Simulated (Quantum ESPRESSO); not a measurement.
# Bands by layer and vacuum level of the (210) face of fcc Al (12-atom slab)

How far below the vacuum do the levels of the (210) face of fcc Al (12-atom slab) lie, and where along the normal do they sit?

Program: Quantum ESPRESSO 7.5. Level of theory: DFT, PBEsol, plane waves, ultrasoft GBRV pseudopotentials, scalar-relativistic. Results are calculated unless marked as measured.

## (1) Set-up

The structure is cubic, space group Fm-3m (No. 225). The conventional cell has a = 4.050 Å, b = 4.050 Å, c = 4.050 Å, α = 90.00°, β = 90.00°, γ = 90.00°. Nearest to Al lie 12 Al at 2.86 Å.

## (2) The crystal that the slab is cut from: self-consistent run

The crystal itself, as given and without relaxation, is the reference for what the surface changes.

The input, scf.in:

```
&control
  calculation = 'scf'
  prefix = 'pes'
  outdir = './tmp'
  pseudo_dir = './pp'
  tprnfor = .true.
  tstress = .true.
/
&system
  ibrav = 0
  nat = 1
  ntyp = 1
  ecutwfc = 40.0
  ecutrho = 200.0
  occupations = 'smearing'
  nbnd = 14
  smearing = 'fd'
  degauss = 0.00367
/
&electrons
  conv_thr = 1e-09
  mixing_beta = 0.5
  electron_maxstep = 120
/
ATOMIC_SPECIES
Al 26.9815 al_pbesol_v1.uspp.F.UPF
CELL_PARAMETERS angstrom
 0.000000000 2.024805000 2.024805000
 2.024805000 0.000000000 2.024805000
 2.024805000 2.024805000 0.000000000
ATOMIC_POSITIONS crystal
Al 0.000000000 0.000000000 0.000000000
K_POINTS automatic
16 16 16 0 0 0
```

On the command line:

```
$ OMP_NUM_THREADS=1 mpirun -n 8 pw.x -nk 8 -in scf.in > scf.out
```

The program printed:

```text
Program PWSCF v.7.5 starts

     This program is part of the open-source Quantum ESPRESSO suite
     for quantum simulation of materials; please cite
         "P. Giannozzi et al., J. Phys.:Condens. Matter 21 395502 (2009);
         "P. Giannozzi et al., J. Phys.:Condens. Matter 29 465901 (2017);
         "P. Giannozzi et al., J. Chem. Phys. 152 154105 (2020);
          URL
     in publications or presentations arising from this work. More details at

     Parallel version (MPI & OpenMP), running on       8 processor cores
     Number of MPI processes:                 8
     Threads/MPI process:                     1

     MPI processes distributed on     1 nodes
     107785 MiB available memory on the printing compute node when the environment starts

     Current dimensions of program PWSCF are:
     Max number of different atomic species (ntypx) = 10
     Max number of k-points (npk) =  40000
     Max angular momentum in pseudopotentials (lmaxx) =  4
     Message from routine setup:
     using ibrav=0 with symmetry is DISCOURAGED, use correct ibrav instead

     K-points division:     npool     =       8
     Subspace diagonalization in iterative solution of the eigenvalue problem:
     a serial algorithm will be used

     G-vector sticks info
     --------------------
     sticks:   dense  smooth     PW     G-vecs:    dense   smooth      PW
     Sum         409     313    109                 5329     3839     749

     Using Slab Decomposition

     bravais-lattice index     =            0
     lattice parameter (alat)  =       5.4112  a.u.
     unit-cell volume          =     112.0408 (a.u.)^3
     number of atoms/cell      =            1
     number of atomic types    =            1
     number of electrons       =         3.00
     number of Kohn-Sham states=           14
     kinetic-energy cutoff     =      40.0000  Ry
     charge density cutoff     =     200.0000  Ry
     scf convergence threshold =      1.0E-09
     mixing beta               =       0.5000
     number of iterations used =            8  plain     mixing
     Exchange-correlation= SLA  PW   PSX  PSC
                           (   1   4  10   8   0   0   0)

     celldm(1)=   5.411243  celldm(2)=   0.000000  celldm(3)=   0.000000
     celldm(4)=   0.000000  celldm(5)=   0.000000  celldm(6)=   0.000000

     crystal axes: (cart. coord. in units of alat)
               a(1) = (   0.000000   0.707107   0.707107 )
               a(2) = (   0.707107   0.000000   0.707107 )
               a(3) = (   0.707107   0.707107   0.000000 )

     reciprocal axes: (cart. coord. in units 2 pi/alat)
               b(1) = ( -0.707107  0.707107  0.707107 )
               b(2) = (  0.707107 -0.707107  0.707107 )
               b(3) = (  0.707107  0.707107 -0.707107 )

     PseudoPot. # 1 for Al read from file:
     ./pp/al_pbesol_v1.uspp.F.UPF
     Pseudo is Ultrasoft + core correction, Zval =  3.0
     Generated by new atomic code, or converted to UPF format
     Using radial grid of  893 points,  3 beta functions with:
                l(1) =   0
                l(2) =   1
                l(3) =   2
     Q(r) pseudized with  8 coefficients,  rinner =    0.900   0.900   0.900
                                                       0.900   0.900

     atomic species   valence    mass     pseudopotential
     Al                3.00    26.98150     Al( 1.00)

     48 Sym. Ops., with inversion, found

   Cartesian axes

     site n.     atom                  positions (alat units)
         1        Al     tau(   1) = (   0.0000000   0.0000000   0.0000000  )

     number of k points=   145  Fermi-Dirac smearing, width (Ry)=  0.0037

     Number of k-points >= 100: set verbosity='high' to print them.

     Dense  grid:     5329 G-vectors     FFT dimensions: (  25,  25,  25)

     Smooth grid:     3839 G-vectors     FFT dimensions: (  24,  24,  24)

     Estimated max dynamical RAM per process >       6.51 MB

     Estimated total dynamical RAM >      42.99 MB

     Initial potential from superposition of free atoms

     starting charge       2.9976, renormalised to       3.0000
     Starting wfcs are    4 randomized atomic wfcs +   10 random wfcs

     total cpu time spent up to now is        0.2 secs

     per-process dynamical memory:     9.2 Mb

     Self-consistent Calculation

     iteration #  1     ecut=    40.00 Ry     beta= 0.50
     Davidson diagonalization with overlap
     ethr =  1.00E-02,  avg # of iterations =  6.3

     Threshold (ethr) on eigenvalues was too large:
     Diagonalizing with lowered threshold

     Davidson diagonalization with overlap
     ethr =  1.99E-04,  avg # of iterations =  1.5

     total cpu time spent up to now is        0.9 secs

     total energy              =      -6.66496022 Ry
     estimated scf accuracy    <       0.00597570 Ry

     iteration #  2     ecut=    40.00 Ry     beta= 0.50
     Davidson diagonalization with overlap
     ethr =  1.99E-04,  avg # of iterations =  1.0

     total cpu time spent up to now is        1.0 secs

     total energy              =      -6.66454239 Ry
     estimated scf accuracy    <       0.00122590 Ry

     iteration #  3     ecut=    40.00 Ry     beta= 0.50
     Davidson diagonalization with overlap
     ethr =  4.09E-05,  avg # of iterations =  1.7

     total cpu time spent up to now is        1.3 secs

     total energy              =      -6.66459192 Ry
     estimated scf accuracy    <       0.00000294 Ry

     iteration #  4     ecut=    40.00 Ry     beta= 0.50
     Davidson diagonalization with overlap
     ethr =  9.81E-08,  avg # of iterations =  2.7

     total cpu time spent up to now is        1.5 secs

     total energy              =      -6.66459207 Ry
     estimated scf accuracy    <       0.00000002 Ry

     iteration #  5     ecut=    40.00 Ry     beta= 0.50
     Davidson diagonalization with overlap
     ethr =  6.04E-10,  avg # of iterations =  1.5

     total cpu time spent up to now is        1.7 secs

     End of self-consistent calculation

     Number of k-points >= 100: set verbosity='high' to print the bands.

     the Fermi energy is     7.8209 ev

!    total energy              =      -6.66459207 Ry
     estimated scf accuracy    <          8.1E-10 Ry
     smearing contrib. (-TS)   =      -0.00017550 Ry
     internal energy E=F+TS    =      -6.66441657 Ry

     The total energy is F=E-TS. E is the sum of the following terms:
     one-electron contribution =       2.96793471 Ry
     hartree contribution      =       0.00820621 Ry
     xc contribution           =      -4.24847259 Ry
     ewald contribution        =      -5.39208489 Ry

     convergence has been achieved in   5 iterations

     Forces acting on atoms (cartesian axes, Ry/au):

     atom    1 type  1   force =     0.00000000    0.00000000    0.00000000

     Total force =     0.000000     Total SCF correction =     0.000000

     Computing stress (Cartesian axis) and pressure

          total   stress  (Ry/bohr**3)                   (kbar)     P=      -21.02
  -0.00014287   0.00000000  -0.00000000          -21.02        0.00       -0.00
   0.00000000  -0.00014287   0.00000000            0.00      -21.02        0.00
  -0.00000000   0.00000000  -0.00014287           -0.00        0.00      -21.02

     XML data file, charge density, pseudopotentials, collected wavefunctions

     Called by init_run:

     Called by electrons:

     Called by c_bands:

     Called by *egterg:

     Called by h_psi:
                                        0.00s GPU  (     381 calls)

     General routines

     Parallel routines

=------------------------------------------------------------------------------=
   JOB DONE.
=------------------------------------------------------------------------------=
```

The job ended after 2.3 s (8 MPI ranks of Arm Neoverse V1, shared host).

Numbers from this step:

| Quantity | Value |
| --- | --- |
| free energy | -90.6764 eV |
| Fermi energy | 7.821 eV |
| pressure | -2.102 GPa |

The run ends at a pressure of -2.10 GPa.

(Continued in part 2 of 11.)

[Logs are printed without paths, hosts, clocks, repeated set-up lines and the standing remarks that a program may print on its own settings, such as how far it seeks lower states.]

[Hosts, paths, dates, database ids (printed as entryN), source tags and the programs' standing remarks are cut or masked in the printed files.]

[Maps of the electrostatic potential energy from the unnamed code leave out the sawtooth potential of an applied field or a dipole correction, so their vacuum need not be flat; work functions include it.]
